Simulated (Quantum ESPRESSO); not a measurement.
# RbCl (Fm-3m): phonons by level of theory, part 3 of 4

Wanted: the same phonon run on RbCl (Fm-3m) at several levels.

Quantum ESPRESSO 7.5; DFT LDA, scalar-relativistic, plane waves, PseudoDojo norm-conserving pseudopotentials.

So far, mean static dielectric tensor (ions relaxed, fixed cell): step 6 (zone-centre analysis) 4.86.

The database entry behind the starting cell differs from later determinations by our own check (about 0.5 % short), so it need not match the best structure at ambient conditions.

### Step 10. Linear response at Γ, PBE, PseudoDojo NC

Level of this step: DFT PBE, scalar-relativistic, plane waves, PseudoDojo norm-conserving pseudopotentials (Quantum ESPRESSO).

It starts from a fresh copy of the ground state of step 9.

File ph.in:

```
phonons
&inputph
   prefix = 'x'
   outdir = './tmp'
   fildyn = 'g.dyn'
   tr2_ph = 1.0d-18
   epsil = .true.
/
0.000000000000 0.000000000000 0.000000000000
```

Launch:

```sh
$ OMP_NUM_THREADS=1 mpirun -n 4 ph.x -nk 4 -in ph.in > ph.out
```

Output:

```text
[banners, grids, parts of the stress and lines that vanish by symmetry left out]
[banner, memory and clock lines left out]
Program PHONON v.7.5

[...]
Exchange-correlation= PBE
                           (   1   4   3   4   0   0   0)
[...]
kinetic-energy cut-off    =      58.0000  Ry
     charge density cut-off    =     232.0000  Ry
     convergence threshold     =      1.0E-18
[...]
Exchange-correlation= PBE
                           (   1   4   3   4   0   0   0)
[...]
q = (   0.0000000   0.0000000   0.0000000 )
     49 Sym.Ops. (with q -> -q+G )
     G cutoff =  470.5384  (  30395 G-vectors)     FFT grid: ( 45, 45, 45)
     number of k points=    16
[...]
Mode symmetry, O_h (m-3m)  point group:
[...]
Dielectric constant
[...]
End of electric fields calculation
          Dielectric constant in cartesian axis
          (       2.282312278       0.000000000      -0.000000000 )
[...]
Ey  (       -0.00000        1.16658       -0.00000 )
      Ez  (        0.00000       -0.00000        1.16658 )
           atom    2  Cl    Mean Z*:       -1.16702
      Ex  (       -1.16702        0.00000       -0.00000 )
      Ey  (        0.00000       -1.16702       -0.00000 )
      Ez  (        0.00000       -0.00000       -1.16702 )
          Effective charges Sum: Mean:       -0.00044
[...]
Effective charges (d Force / dE) in cartesian axis with asr applied:
           atom    1  Rb    Mean Z*:        1.16680
[...]
atom    2  Cl    Mean Z*:       -1.16680
[...]
q = (    0.000000000   0.000000000   0.000000000 )
[...]
freq (    1) =      -0.002316 [THz] =      -0.077246 [cm-1]
     freq (    2) =      -0.002316 [THz] =      -0.077246 [cm-1]
     freq (    3) =      -0.002316 [THz] =      -0.077246 [cm-1]
     freq (    4) =       3.051090 [THz] =     101.773417 [cm-1]
     freq (    5) =       3.051090 [THz] =     101.773417 [cm-1]
     freq (    6) =       3.051090 [THz] =     101.773417 [cm-1]
[...]
Mode symmetry, O_h (m-3m)  point group:
     freq (   1-   3) =         -0.1  [cm-1]   --> T_1u G_15  G_4- I
     freq (   4-   6) =        101.8  [cm-1]   --> T_1u G_15  G_4- I
```

It took 71 s on 4 MPI ranks of Intel Xeon at 2.70GHz, shared host.

This step gave:

| Quantity | Value |
| --- | --- |
| miss of the charge sum rule | 4.40e-4 e |
| largest acoustic frequency at the zone centre before the sum rule | -0.08 cm⁻¹ |
| highest optical zone-centre mode (no LO-TO term) | 101.8 cm⁻¹ |
| lowest optical zone-centre mode | 101.8 cm⁻¹ |
| mean high-frequency dielectric constant | 2.282 |
| largest Born charge in size (third of the trace) | 1.167 e |

Born charge (rows field, columns displacement), before the sum rule (e), principal values of the symmetric part by kind of site:

```
atom  atoms with these values    low  middle   high   mean
 Rb1                        1   1.17    1.17   1.17   1.17
 Cl2                        1  -1.17   -1.17  -1.17  -1.17
```

In full for Cl2:

```
-1.17  0.00  0.00
 0.00 -1.17  0.00
 0.00  0.00 -1.17
```

The acoustic modes at Γ come out as far as 0.1 cm⁻¹ from zero, where they should vanish, a small numerical error; the Born charges miss their sum rule by 4.4e-4 e, which is good.

### Step 11. Zone-centre analysis, PBE, PseudoDojo NC

File dynmat.in:

```
&input
   fildyn = 'g.dyn'
   asr = 'simple'
   fileig = 'dynmat.eig'
   lperm = .true.
/
```

Launch:

```sh
$ dynmat.x -in dynmat.in > dynmat.out
```

Output:

```text
[banners, grids, parts of the stress and lines that vanish by symmetry left out]
[banner, memory and clock lines left out]
Program DYNMAT v.7.5

     Reading Dynamical Matrix from file g.dyn
     ...Force constants read
     ...epsilon and Z* read
     A direction for q was not specified:TO-LO splitting will be absent

     Polarizability (A^3 units)
     multiply by 0.700556 for Clausius-Mossotti correction
         7.660774    0.000000    0.000000
         0.000000    7.660774   -0.000000
[...]
IR activities are in (D/A)^2/amu units

# mode   [cm-1]    [THz]      IR
    1     -0.00   -0.0000    0.0000
    2     -0.00   -0.0000    0.0000
    3     -0.00   -0.0000    0.0000
    4    101.78    3.0512    1.2535
    5    101.78    3.0512    1.2535
    6    101.78    3.0512    1.2535

Electronic dielectric permittivity tensor (relative, adimensional)
[...]
... with zone-center polar mode contributions
[...]
0.000000    5.720219    0.000000
         0.000000    0.000000    5.720219
```

The job ended after 0.68 s (1 thread).

Numbers from this step:

| Property | Result |
| --- | --- |
| mean static dielectric constant | 5.720 |

Unit eigenvectors of the mass-weighted matrix after the sum rule; no LO-TO term. The modes at Γ (shares of kinetic energy by element, %):

```
mode  frequency (cm⁻¹)  symmetry  Rb %  Cl %
   1               0.0  acoustic    71    29
   2               0.0  acoustic    71    29
   3               0.0  acoustic    71    29
   4             101.8       T1u    29    71
   5             101.8       T1u    29    71
   6             101.8       T1u    29    71
```

With PBE and PseudoDojo NC the highest optical mode lies at 102 cm⁻¹, -22.9 % from the first level, in a cell 15.8 % larger.

### Step 12. Check by a frozen phonon, PBE, PseudoDojo NC

The atoms are moved along one mode, by 0.015 Å at most in any Cartesian component, and the restoring forces give its frequency without the response code: a check of the response kernel of this functional.

File frozen.in:

```
&control
   calculation = 'scf'
   prefix = 'x'
   outdir = './tmp'
   pseudo_dir = './pseudo'
   tprnfor = .true.
/
&system
   ibrav = 0
   nat = 2
   ntyp = 2
   ecutwfc = 58.0
   occupations = 'fixed'
   nbnd = 10
/
&electrons
   conv_thr = 1.0d-11
   mixing_beta = 0.7
   electron_maxstep = 100
/
ATOMIC_SPECIES
 Rb     85.4678  Rb.upf
 Cl     35.4500  Cl.upf
CELL_PARAMETERS angstrom
     0.000000000    3.348263031    3.348263031
     3.348263031    0.000000000    3.348263031
     3.348263031    3.348263031    0.000000000
ATOMIC_POSITIONS crystal
 Rb     0.000929193  -0.000929193  -0.000929193
 Cl     0.497760033   0.502239967   0.502239967
K_POINTS automatic
 6 6 6 0 0 0
```

Launch:

```sh
$ OMP_NUM_THREADS=1 mpirun -n 4 pw.x -nk 4 -in frozen.in > frozen.out
```

Output:

```text
[banners, grids, parts of the stress and lines that vanish by symmetry left out]
[banner, memory and clock lines left out]
Program PWSCF v.7.5

     Message from routine setup:
     using ibrav=0 with symmetry is DISCOURAGED, use correct ibrav instead

     G-vector sticks info

     bravais-lattice index     =            0
     lattice parameter (alat)  =       8.9482  a.u.
     unit-cell volume          =     506.6235 (a.u.)^3
     number of atoms/cell      =            2
     number of atomic types    =            2
     number of electrons       =        16.00
     number of Kohn-Sham states=           10
     kinetic-energy cutoff     =      58.0000  Ry
     charge density cutoff     =     232.0000  Ry
     scf convergence threshold =      1.0E-11
     mixing beta               =       0.7000
     number of iterations used =            8  plain     mixing
     Exchange-correlation= PBE
                           (   1   4   3   4   0   0   0)

     celldm(1)=   8.948154  celldm(2)=   0.000000  celldm(3)=   0.000000
     celldm(4)=   0.000000  celldm(5)=   0.000000  celldm(6)=   0.000000

     crystal axes: (cart. coord. in units of alat)
               a(1) = (   0.000000   0.707107   0.707107 )
               a(2) = (   0.707107   0.000000   0.707107 )
               a(3) = (   0.707107   0.707107   0.000000 )

     reciprocal axes: (cart. coord. in units 2 pi/alat)
               b(1) = ( -0.707107  0.707107  0.707107 )
               b(2) = (  0.707107 -0.707107  0.707107 )
               b(3) = (  0.707107  0.707107 -0.707107 )

     PseudoPot. # 1 for Rb read from file:
     ./pseudo/Rb.upf
     Pseudo is Norm-conserving + core correction, Zval =  9.0
     Using radial grid of 2296 points,  7 beta functions with:
                l(1) =   0
                l(2) =   0
                l(3) =   1
                l(4) =   1
                l(5) =   2
                l(6) =   2
                l(7) =   3

     PseudoPot. # 2 for Cl read from file:
     ./pseudo/Cl.upf
     Pseudo is Norm-conserving + core correction, Zval =  7.0
     Using radial grid of 1028 points,  6 beta functions with:
                l(1) =   0
                l(2) =   0
                l(3) =   1
                l(4) =   1
                l(5) =   2
                l(6) =   2

     atomic species   valence    mass     pseudopotential
     Rb                9.00    85.46780     Rb( 1.00)
     Cl                7.00    35.45000     Cl( 1.00)

      8 Sym. Ops. (no inversion) found

   Cartesian axes

     site n.     atom                  positions (alat units)
         1        Rb     tau(   1) = (  -0.0013141   0.0000000  -0.0000000  )
         2        Cl     tau(   2) = (   0.7102746   0.7071068   0.7071068  )

     number of k points=    30
                       cart. coord. in units 2pi/alat
        k(    1) = (   0.0000000   0.0000000   0.0000000), wk =   0.0092593
        k(    2) = (   0.1178511   0.1178511  -0.1178511), wk =   0.0740741
        k(    3) = (   0.2357023   0.2357023  -0.2357023), wk =   0.0740741
        [... further k-points left out ...]

     Dense  grid:    30395 G-vectors     FFT dimensions: (  45,  45,  45)

     Initial potential from superposition of free atoms

     starting charge      15.9752, renormalised to      16.0000
     Starting wfcs are    9 randomized atomic wfcs +    1 random wfcs

     per-process dynamical memory:    28.2 Mb

     Self-consistent Calculation

     iteration #  1     ecut=    58.00 Ry     beta= 0.70
     Davidson diagonalization with overlap
     ethr =  1.00E-02,  avg # of iterations =  6.3

     Threshold (ethr) on eigenvalues was too large:
     Diagonalizing with lowered threshold

     Davidson diagonalization with overlap
     ethr =  5.68E-04,  avg # of iterations =  1.5

     total energy              =     -87.06000025 Ry
     estimated scf accuracy    <       0.08915066 Ry

     iteration #  2     ecut=    58.00 Ry     beta= 0.70
     Davidson diagonalization with overlap
     ethr =  5.57E-04,  avg # of iterations =  2.5

     total energy              =     -87.08631421 Ry
     estimated scf accuracy    <       0.02970606 Ry

     iteration #  3     ecut=    58.00 Ry     beta= 0.70
     Davidson diagonalization with overlap
     ethr =  1.86E-04,  avg # of iterations =  3.5

     total energy              =     -87.09233019 Ry
     estimated scf accuracy    <       0.00042397 Ry

     iteration #  4     ecut=    58.00 Ry     beta= 0.70
     Davidson diagonalization with overlap
     ethr =  2.65E-06,  avg # of iterations =  6.5

     total energy              =     -87.09241144 Ry
     estimated scf accuracy    <       0.00002397 Ry

     iteration #  5     ecut=    58.00 Ry     beta= 0.70
     Davidson diagonalization with overlap
     ethr =  1.50E-07,  avg # of iterations =  2.0

     total energy              =     -87.09241641 Ry
     estimated scf accuracy    <       0.00000124 Ry

     iteration #  6     ecut=    58.00 Ry     beta= 0.70
     Davidson diagonalization with overlap
     ethr =  7.77E-09,  avg # of iterations =  3.4

     total energy              =     -87.09241710 Ry
     estimated scf accuracy    <       0.00000037 Ry

     iteration #  7     ecut=    58.00 Ry     beta= 0.70
     Davidson diagonalization with overlap
     ethr =  2.30E-09,  avg # of iterations =  2.0

     total energy              =     -87.09241719 Ry
     estimated scf accuracy    <          1.2E-09 Ry

     iteration #  8     ecut=    58.00 Ry     beta= 0.70
     Davidson diagonalization with overlap
     ethr =  7.48E-12,  avg # of iterations =  4.7

     total energy              =     -87.09241719 Ry
     estimated scf accuracy    <          6.4E-10 Ry

     iteration #  9     ecut=    58.00 Ry     beta= 0.70
     Davidson diagonalization with overlap
     ethr =  4.02E-12,  avg # of iterations =  2.0

     End of self-consistent calculation

          k = 0.0000 0.0000 0.0000 (  3767 PWs)   bands (ev):

   -23.3394 -11.2358  -7.3828  -7.3828  -7.3828   0.7171   0.7171   0.7171
     5.5555   8.6667

          k = 0.1179 0.1179-0.1179 (  3768 PWs)   bands (ev):

   -23.3364 -11.2477  -7.3859  -7.3856  -7.3786   0.4849   0.6399   0.6400
     6.1434   8.4885

     [... levels at further k-points left out ...]

     highest occupied, lowest unoccupied level (ev):     0.7171    5.5555

!    total energy              =     -87.09241719 Ry
     estimated scf accuracy    <          5.4E-12 Ry

     The total energy is the sum of the following terms:
     one-electron contribution =     -22.48395133 Ry
     hartree contribution      =      16.38133142 Ry
     xc contribution           =     -23.04029306 Ry
     ewald contribution        =     -57.94950423 Ry

     convergence has been achieved in   9 iterations

     Forces acting on atoms (cartesian axes, Ry/au):

     atom    1 type  1   force =     0.00078844   -0.00000000    0.00000000
     atom    2 type  2   force =    -0.00078844    0.00000000   -0.00000000

     Total force =     0.001115     Total SCF correction =     0.000001

     XML data file, charge density, pseudopotentials, collected wavefunctions
```

The job ended after 9.3 s (4 MPI ranks; 35 s of CPU time).

Numbers from this step:

- frequency from the forces: 101.8 cm⁻¹
- frequency from linear response: 101.8 cm⁻¹

The forces give 101.8 cm⁻¹ against 101.8 cm⁻¹ from linear response after the sum rule.

### Step 13. Modes along a direction of q (0 0 1)

File dynmat.in:

```
&input
   fildyn = 'g.dyn'
   asr = 'simple'
   fileig = 'dynmat.eig'
   q(1) = 0.0
   q(2) = 0.0
   q(3) = 1.0
/
```

Launch:

```sh
$ dynmat.x -in dynmat.in > dynmat.out
```

Output:

```text
[banner, memory and clock lines left out]
Program DYNMAT v.7.5

     Reading Dynamical Matrix from file g.dyn
     ...Force constants read
     ...epsilon and Z* read

     Polarizability (A^3 units)
     multiply by 0.700556 for Clausius-Mossotti correction
         7.660774    0.000000    0.000000
         0.000000    7.660774   -0.000000
        -0.000000    0.000000    7.660774

     IR activities are in (D/A)^2/amu units

# mode   [cm-1]    [THz]      IR
    1     -0.00   -0.0000    0.0000
    2     -0.00   -0.0000    0.0000
    3     -0.00   -0.0000    0.0000
    4    101.78    3.0512    1.2535
    5    101.78    3.0512    1.2535
    6    161.13    4.8305    1.2535
```

Elapsed: 0.64 s, on 1 thread.

This step gave:

```yaml
highest_mode_moved_by_the_lo_to_term: 161.1 cm⁻¹
```

Zone-centre frequencies as printed; negative means imaginary. Modes:

| mode | frequency (cm⁻¹) |
| --- | --- |
| 1 | 0 |
| 2 | 0 |
| 3 | 0 |
| 4 | 101.8 |
| 5 | 101.8 |
| 6 | 161.1 |

The field moves one mode, from 102 to 161 cm⁻¹; the others stay.

### Step 14. Relaxation, PBEsol, PseudoDojo NC

The potential files change with the level, under the same file names as before.

This step: DFT PBEsol, scalar-relativistic, plane waves, PseudoDojo norm-conserving pseudopotentials (Quantum ESPRESSO 7.5).

File relax.in:

```
&control
   calculation = 'vc-relax'
   prefix = 'x'
   outdir = './tmp'
   pseudo_dir = './pseudo'
   tprnfor = .true.
   tstress = .true.
   forc_conv_thr = 2.0d-05
   etot_conv_thr = 1.0d-07
   nstep = 40
/
&system
   ibrav = 0
   nat = 2
   ntyp = 2
   ecutwfc = 70
   occupations = 'fixed'
   nbnd = 10
/
&electrons
   conv_thr = 1.0d-11
   mixing_beta = 0.7
   electron_maxstep = 100
/
&ions
/
&cell
   press_conv_thr = 0.2
/
ATOMIC_SPECIES
 Rb     85.4678  Rb.upf
 Cl     35.4500  Cl.upf
CELL_PARAMETERS angstrom
     0.000000000    3.188852717    3.188852717
     3.188852717    0.000000000    3.188852717
     3.188852717    3.188852717    0.000000000
ATOMIC_POSITIONS crystal
 Rb     0.000000000   0.000000000   0.000000000
 Cl     0.500000000   0.500000000   0.500000000
K_POINTS automatic
 6 6 6 0 0 0
```

Launch:

```sh
$ OMP_NUM_THREADS=1 mpirun -n 4 pw.x -nk 4 -in relax.in > relax.out
```

Output:

```text
[banners, grids, parts of the stress and lines that vanish by symmetry left out]
[banner, memory and clock lines left out]
Program PWSCF v.7.5

[...]
kinetic-energy cutoff     =      70.0000  Ry
     charge density cutoff     =     280.0000  Ry
     scf convergence threshold =      1.0E-11
[...]
energy convergence thresh.=      1.0E-07
     force convergence thresh. =      2.0E-05
     press convergence thresh. =      2.0E-01
     Exchange-correlation= PBESOL
                           (   1   4  10   8   0   0   0)
[...]
48 Sym. Ops., with inversion, found
[...]
number of k points=    16
[...]
End of self-consistent calculation
[...]
highest occupied, lowest unoccupied level (ev):     1.6405    6.7745
!    total energy              =     -87.08919395 Ry
[...]
convergence has been achieved in  10 iterations
[...]
charge density cutoff     =     280.0000  Ry
     scf convergence threshold =      1.0E-13
[...]
press convergence thresh. =      2.0E-01
     Exchange-correlation= PBESOL
                           (   1   4  10   8   0   0   0)
[...]
48 Sym. Ops., with inversion, found
[...]
number of k points=    16
[...]
c_bands:  1 eigenvalues not converged
[...]
End of self-consistent calculation
[...]
highest occupied, lowest unoccupied level (ev):     1.0917    5.9884
!    total energy              =     -87.09089884 Ry
[...]
convergence has been achieved in  12 iterations
[...]
atom    1 type  1   force =     0.00000000    0.00000000    0.00000000
     atom    2 type  2   force =     0.00000000    0.00000000    0.00000000
     Total force =     0.000000     Total SCF correction =     0.000000
[...]
total   stress  (Ry/bohr**3)                   (kbar)     P=       -0.00
[...]
XML data file, charge density, pseudopotentials, collected wavefunctions
```

Elapsed: 33 s, on 4 MPI ranks.

Relaxation path:

```csv
step,energy less that of the first step (eV),largest force (eV/Å),pressure (GPa),volume (Å³)
1,0.0000,0.0000,1.55,64.85
2,-0.0047,0.0000,1.36,65.37
3,-0.0091,0.0000,1.17,65.93
4,-0.0146,0.0000,0.89,66.79
5,-0.0202,0.0000,0.50,68.09
6,-0.0231,0.0000,0.04,69.86
7,-0.0232,0.0000,0.00,70.03
8,-0.0232,0.0000,0.00,70.04
9,-0.0232,0.0000,0.00,70.04
```

```
conventional cell, symmetrised  before  after  change
                         a (Å)   6.378  6.543  +2.6 %
                         b (Å)   6.378  6.543  +2.6 %
                         c (Å)   6.378  6.543  +2.6 %
              volume (Å³/atom)   32.43  35.02  +8.0 %
```

The relaxed structure:

```
Rb Cl
1.0
     0.00000    3.27164    3.27164
     3.27164    0.00000    3.27164
     3.27164    3.27164    0.00000
Rb Cl
1 1
Direct
  0.00000 0.00000 0.00000
  0.50000 0.50000 0.50000
```

Read from the output:

* volume per atom: 35.02 Å³
* pressure: 0 GPa
* gap on the k-mesh: 4.897 eV

The volume changes by +8.0 % from the cell with which this run began.

### Step 15. Ground state, PBEsol, PseudoDojo NC

File scf.in:

```
&control
   calculation = 'scf'
   prefix = 'x'
   outdir = './tmp'
   pseudo_dir = './pseudo'
   tprnfor = .true.
   tstress = .true.
/
&system
   ibrav = 0
   nat = 2
   ntyp = 2
   ecutwfc = 58.0
   occupations = 'fixed'
   nbnd = 10
/
&electrons
   conv_thr = 1.0d-12
   mixing_beta = 0.7
   electron_maxstep = 100
/
ATOMIC_SPECIES
 Rb     85.4678  Rb.upf
 Cl     35.4500  Cl.upf
CELL_PARAMETERS angstrom
     0.000000000    3.271635455    3.271635455
     3.271635455    0.000000000    3.271635455
     3.271635455    3.271635455    0.000000000
ATOMIC_POSITIONS crystal
 Rb     0.000000000   0.000000000   0.000000000
 Cl     0.500000000   0.500000000   0.500000000
K_POINTS automatic
 6 6 6 0 0 0
```

Launch:

```sh
$ OMP_NUM_THREADS=1 mpirun -n 4 pw.x -nk 4 -in scf.in > scf.out
```

Output:

```text
[banners, grids, parts of the stress and lines that vanish by symmetry left out]
[banner, memory and clock lines left out]
Program PWSCF v.7.5

[...]
kinetic-energy cutoff     =      58.0000  Ry
     charge density cutoff     =     232.0000  Ry
     scf convergence threshold =      1.0E-12
[...]
Exchange-correlation= PBESOL
                           (   1   4  10   8   0   0   0)
[...]
48 Sym. Ops., with inversion, found
[...]
number of k points=    16
[...]
End of self-consistent calculation
[...]
highest occupied, lowest unoccupied level (ev):     1.0918    5.9884
!    total energy              =     -87.09085450 Ry
[...]
convergence has been achieved in  11 iterations
[...]
atom    1 type  1   force =    -0.00000000    0.00000000    0.00000000
     atom    2 type  2   force =     0.00000000   -0.00000000    0.00000000
     Total force =     0.000000     Total SCF correction =     0.000000
[...]
total   stress  (Ry/bohr**3)                   (kbar)     P=       -0.14
[...]
XML data file, charge density, pseudopotentials, collected wavefunctions
```

Run time: 5.2 s. Hardware: 4 MPI ranks; 19 s of CPU time.

Read from the output:

| Item | Value |
| --- | --- |
| pressure | -0.01400 GPa |

[end of part 3 of 4]

[Host names and launcher messages were left out of these logs when they were recorded.]

[Logs are printed without paths, hosts, clocks, repeated set-up lines and the standing remarks that a program may print on its own settings, such as how far it seeks lower states.]

[Hosts, paths, dates, database ids (printed as entryN), source tags and the programs' standing remarks are cut or masked in the printed files.]
